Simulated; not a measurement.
# KF (Fm-3m): Ba_K, q = +1

Wanted: the geometry of Ba_K at charge +1 in KF (Fm-3m), and the states that it brings. We take a cell of 54 host atoms with 1 K taken out and 1 Ba put in.

Program: an electronic-structure code. Level of theory: plane-wave PAW DFT, PBEsol and HSE06; relaxation and single points of a defect supercell at fixed charge in a uniform background. Results are calculated unless marked as measured.

Report form: the programs' logs are mostly left out.

### 1. Starting point

The cell holds 54 atoms: 26 K, 27 F and 1 Ba. Its edges and angles: a = 11.262 Å, b = 11.262 Å, c = 11.262 Å, α = 60.0°, β = 60.0°, γ = 60.0°. It derives from KF (space group Fm-3m). Nearest the centre at fractional (0.667, 0.667, 0.333): Ba51 at 0.00 Å, F28 at 2.65 Å, F34 at 2.65 Å, F32 at 2.65 Å, F44 at 2.65 Å, F46 at 2.65 Å, F50 at 2.65 Å, K13 at 3.75 Å. The cell carries charge +1.

Coordinates:

```xyz
54
Lattice="0.0000 7.9632 7.9632 7.9632 0.0000 7.9632 7.9632 7.9632 0.0000" Properties=species:S:1:pos:R:3 pbc="T T T"
K     0.0000    0.0000    0.0000
F     2.6544    2.6544    2.6544
K     2.6544    2.6544    0.0000
F     5.3088    5.3088    2.6544
K     5.3088    5.3088    0.0000
F     7.9632    7.9632    2.6544
K     2.6544    0.0000    2.6544
F     5.3088    2.6544    5.3088
K     5.3088    2.6544    2.6544
F     7.9632    5.3088    5.3088
K     7.9632    5.3088    2.6544
F    10.6177    7.9632    5.3088
K     5.3088    0.0000    5.3088
F     7.9632    2.6544    7.9632
K     7.9632    2.6544    5.3088
F    10.6177    5.3088    7.9632
K    10.6177    5.3088    5.3088
F    13.2721    7.9632    7.9632
K     0.0000    2.6544    2.6544
F     2.6544    5.3088    5.3088
K     2.6544    5.3088    2.6544
F     5.3088    7.9632    5.3088
K     5.3088    7.9632    2.6544
F     7.9632   10.6177    5.3088
K     2.6544    2.6544    5.3088
F     5.3088    5.3088    7.9632
K     5.3088    5.3088    5.3088
F     7.9632    7.9632    7.9632
K     7.9632    7.9632    5.3088
F    10.6177   10.6177    7.9632
K     5.3088    2.6544    7.9632
F     7.9632    5.3088   10.6177
K     7.9632    5.3088    7.9632
F    10.6177    7.9632   10.6177
K    10.6177    7.9632    7.9632
F    13.2721   10.6177   10.6177
K     0.0000    5.3088    5.3088
F     2.6544    7.9632    7.9632
K     2.6544    7.9632    5.3088
F     5.3088   10.6177    7.9632
K     5.3088   10.6177    5.3088
F     7.9632   13.2721    7.9632
K     2.6544    5.3088    7.9632
F     5.3088    7.9632   10.6177
K     5.3088    7.9632    7.9632
F     7.9632   10.6177   10.6177
K     7.9632   10.6177    7.9632
F    10.6177   13.2721   10.6177
K     5.3088    5.3088   10.6177
F     7.9632    7.9632   13.2721
Ba    7.9632    7.9632   10.6177
F    10.6177   10.6177   13.2721
K    10.6177   10.6177   10.6177
F    13.2721   13.2721   13.2721
```

Screening for the image-charge correction: ε∞ = 2.02, ε0 = 6.21, from a response run on this crystal (DFPT, PBEsol) at that run's own cell.

The cell's shortest repeat is 11.3 Å.

### 2. Relaxing the atoms, PBEsol

Random displacements of about 0.05 Å break the site symmetry at the start, so that the relaxation can reach a distorted minimum if there is one. Forces are taken at one point at (¼, ¼, ¼). The cell holds 1 electron fewer than the neutral one, with a uniform background that keeps it neutral on the whole.

Input file qp1.relax/input.yaml:

```yaml
crystal:
  lattice:
    - [0.0, 2.6544134, 2.6544134]
    - [2.6544134, 0.0, 2.6544134]
    - [2.6544134, 2.6544134, 0.0]
  atoms:
    - { symbol: K, position: [0.0, 0.0, 0.0] }
    - { symbol: F, position: [0.5, 0.5, 0.5] }
  supercell: [3, 3, 3]
  defects: [{ substitution: { at: 50, symbol: Ba } }]
total_charge: 1
basis:
  ecutwfc: 420
  xc_grid: 2
hamiltonian:
  xc: pbesol
  pseudopotentials: { kind: paw, paw: { folder: soft_1 }, xc_functional: pbe }
kpoints:
  mp_grid: { grid: [1, 1, 1], shift: [0.25, 0.25, 0.25] }
scf:
  occupations: { method: fixed }
  max_iter: 80
output:
  forces: true
  charged_corrections:
    epsilon: 2.02
    static_epsilon: 6.21
    defect_position: [0.666667, 0.666667, 0.333333]
relax:
  f_tol: 0.02
  max_steps: 60
  random_displacement: { amplitude: 0.05, seed: 6285 }
checkpoint:
  write: "../qp1.relax.run"
  compress: false
  write_wavefunctions: true
  write_every: 100000
```

Launch:

```sh
$ dft run input.yaml --threads 4 --pin off --max-ram 14131MiB --backend cpu --events-out ev --progress --plain --runs-dir out
```

Run time: 49 s. Hardware: 4 threads of Arm Neoverse V1, shared host; peak memory 1.8 GiB; 3.1 min of CPU time.

Step by step:

```csv
step,energy less that of the first step (eV),largest force component (eV/Å)
1,0.0000,0.9014
2,-0.5079,0.6358
3,-0.6632,0.0155
4,-0.6632,0.0155
```

The atoms that moved most (Å, from the sites as typed, ahead of the random displacement, the mean shift of all atoms taken out):

```csv
atom,dx,dy,dz,length
F44,0.098,0.001,0.001,0.098
F50,0.002,0.002,-0.098,0.098
F32,0.000,0.097,-0.001,0.097
F28,0.002,-0.001,0.097,0.097
F46,0.001,-0.096,0.000,0.096
F34,-0.095,0.000,-0.001,0.095
K9,-0.054,0.052,0.001,0.075
K53,0.054,0.051,0.002,0.074
```

The largest force component ends at 0.0155 eV/Å, within the tolerance of 0.02 eV/Å. The energy fell by 0.66 eV, counted from the randomly displaced start.

Neighbours of Ba51 at the end:

```csv
atom,distance (Å)
F50,2.556
F46,2.557
F34,2.558
F44,2.558
F32,2.558
F28,2.558
K21,3.825
K37,3.825
K39,3.825
K15,3.825
K47,3.825
K35,3.826
K53,3.826
K45,3.826
K49,3.827
K13,3.829
```

### 3. Relaxation, HSE06

A change of functional changes the forces, most of all where a carrier localises, so the structure is relaxed again under HSE06.

The sampling is now the zone centre alone.

Input file qp1.hrelax/input.yaml:

```yaml
crystal:
  checkpoint: "../qp1.relax.run"
  host: checkpoint
total_charge: 1
basis:
  ecutwfc: 420
  xc_grid: 2
hamiltonian:
  xc: hse06
  pseudopotentials: { kind: paw, paw: { folder: soft_1 } }
kpoints:
  mp_grid: { grid: [1, 1, 1] }
scf:
  occupations: { method: fixed }
  max_iter: 80
output:
  forces: true
  charged_corrections:
    epsilon: 2.02
    static_epsilon: 6.21
    defect_position: [0.666667, 0.666667, 0.333333]
relax:
  f_tol: 0.03
  max_steps: 40
  escape_saddle: false
checkpoint:
  read: "../qp1.relax.run"
  write: "../qp1.hrelax.run"
  compress: false
  write_wavefunctions: true
  write_every: 100000
```

The job ended after 4.5 min (4 threads; peak memory 2.2 GiB).

Step by step:

```csv
step,energy less that of the first step (eV),largest force component (eV/Å)
1,0.0000,0.0441
2,0.0012,0.0697
3,-0.0014,0.0033
```

Relaxation step 2 was tried and not accepted.

The largest force component ends at 0.0033 eV/Å, within the tolerance of 0.03 eV/Å. The energy fell by 0.00 eV.

Neighbours of Ba51 at the end:

```csv
atom,distance (Å)
F50,2.563
F46,2.564
F44,2.564
F34,2.564
F32,2.564
F28,2.564
K15,3.829
K37,3.829
K39,3.829
K13,3.829
K21,3.829
K47,3.830
K9,3.830
K53,3.830
K45,3.830
K49,3.830
```

### 4. Levels and charges at this geometry

The energy is taken again at one point at (¼, ¼, ¼), on the same structure. This run also reports how far each state near the gap is spread.

The sampling is now one point at (¼, ¼, ¼).

Input file qp1.hybq/input.yaml:

```yaml
crystal:
  checkpoint: "../qp1.hrelax.run"
  host: checkpoint
total_charge: 1
basis:
  ecutwfc: 420
  xc_grid: 2
hamiltonian:
  xc: hse06
  pseudopotentials: { kind: paw, paw: { folder: soft_1 } }
kpoints:
  mp_grid: { grid: [1, 1, 1], shift: [0.25, 0.25, 0.25] }
scf:
  occupations: { method: fixed }
  max_iter: 80
output:
  forces: true
  charged_corrections:
    epsilon: 2.02
    static_epsilon: 6.21
    defect_position: [0.666667, 0.666667, 0.333333]
  eigenvalues: true
  eigenstates: { localisation: true }
  populations: true
checkpoint:
  read: "../qp1.hrelax.run"
  write: "../qp1.hybq.run"
  compress: false
  write_wavefunctions: false
  write_every: 100000
```

Run time: 4.6 min. Hardware: 4 threads; peak memory 2.6 GiB.

Under HSE06 at one point at (¼, ¼, ¼) the largest force component on this structure is 0.00 eV/Å.

States next to the filling edge at the first k-point, on the run's own zero (eigenstates.tsv). The participation number counts the atoms that a state is spread over, of 54; bands count from 0.

```csv
spin,band,energy (eV),occupation,participation,largest share on,share
both,210,0.226,2.00,12.0,F52,0.15
both,211,0.226,2.00,12.0,F52,0.15
both,212,0.228,2.00,16.6,F16,0.08
both,213,0.230,2.00,13.1,F20,0.10
both,214,0.256,2.00,16.6,F26,0.08
both,215,0.256,2.00,16.6,F26,0.08
both,216,8.730,0.00,53.4,F28,0.02
both,217,9.947,0.00,10.3,Ba51,0.28
both,218,9.995,0.00,6.4,Ba51,0.36
both,219,9.995,0.00,6.4,Ba51,0.36
both,220,10.148,0.00,36.0,Ba51,0.10
```

Under HSE06 at one point at (¼, ¼, ¼), the highest filled state is spread over 17 of 54 atoms, and the lowest empty one, 8.47 eV above it, is spread over 53 of 54 atoms.

Valence electrons by atom (Löwdin), nearest atoms first, with the excess over far atoms of the same element, which can also hold differences between inequivalent host sites (the log counts sites from 0):

```csv
atom,distance from the centre (Å),electrons,excess
Ba51,0.01,8.053,-
F50,2.56,7.799,-0.004
F44,2.56,7.799,-0.004
F46,2.56,7.799,-0.004
F32,2.57,7.799,-0.004
F34,2.57,7.799,-0.004
F28,2.57,7.799,-0.004
K13,3.82,8.134,0.008
```

From the caveats of place-levels on the HSE06 run of this state at one point at (¼, ¼, ¼), each cut to its opening words:

- charge +1: how wide its charge is, is not read beside other atoms or cores, and a band state would take no correction
- charge +1: its alignment with the host at atomic sites is doubtful: the cell is too small to show whether the defect's potential has decayed: take a larger one

### 5. What came out

| Property | Result |
| --- | --- |
| charge | +1 |
| total moment | none, the run has no spin polarisation |
| energy gained in the first finished relaxation of this state as set up | 0.66 eV, from the randomly displaced start |
| largest displacement from the ideal sites (HSE06) | 0.09 Å, counted against the far atoms |
| neighbours of Ba51 (HSE06) | F 2.56, F 2.56, F 2.56, F 2.56, F 2.56, F 2.56 Å |
| correction by place-levels, image charge and alignment (HSE06) | 0.54 eV |
| move of Ba51 off its site | 0.00 Å |
| highest filled state at the first k-point | spread over 17 of 54 atoms |
| lowest empty state at the first k-point | 8.47 eV above it, spread over 53 of 54 atoms |

What this shows: At charge +1 the cell relaxes by 0.66 eV from its start (a figure that depends in part on that start) in its first finished relaxation; after the last one (HSE06) atoms stand up to 0.09 Å from the ideal sites; at the first k-point the highest filled state is spread over 17 of 54 atoms and the lowest empty one lies 8.47 eV above it. place-levels (HSE06) holds charge +1 at 0 μB, and puts (+1/0) at 8.04 eV above the valence top, with a gap of 8.29 eV. The energy fell by 0.663 eV from the randomly displaced start; against the sites as typed, F44 ends farthest off, by 0.10 Å, once the mean shift is taken out. Under HSE06, from the first step to the last the energy fell by 0.001 eV, and the largest move was 0.008 Å (F44 and 1 other atom alike). Limits: one k-point off the zone centre stands for the whole zone; spin–orbit coupling, which can matter with heavy atoms, is left out.

[Logs are printed without paths, hosts, clocks, repeated set-up lines and the standing remarks that a program may print on its own settings, such as how far it seeks lower states.]

[Hosts, paths, dates, database ids (printed as entryN), source tags and the programs' standing remarks are cut or masked in the printed files.]

[A defect's name tells the site on which it was built; relaxed atoms can leave that site.]

[For some hosts the program warned that the k-mesh of the response run may be too coarse for force constants and the static dielectric constant; such warnings are not shown here.]
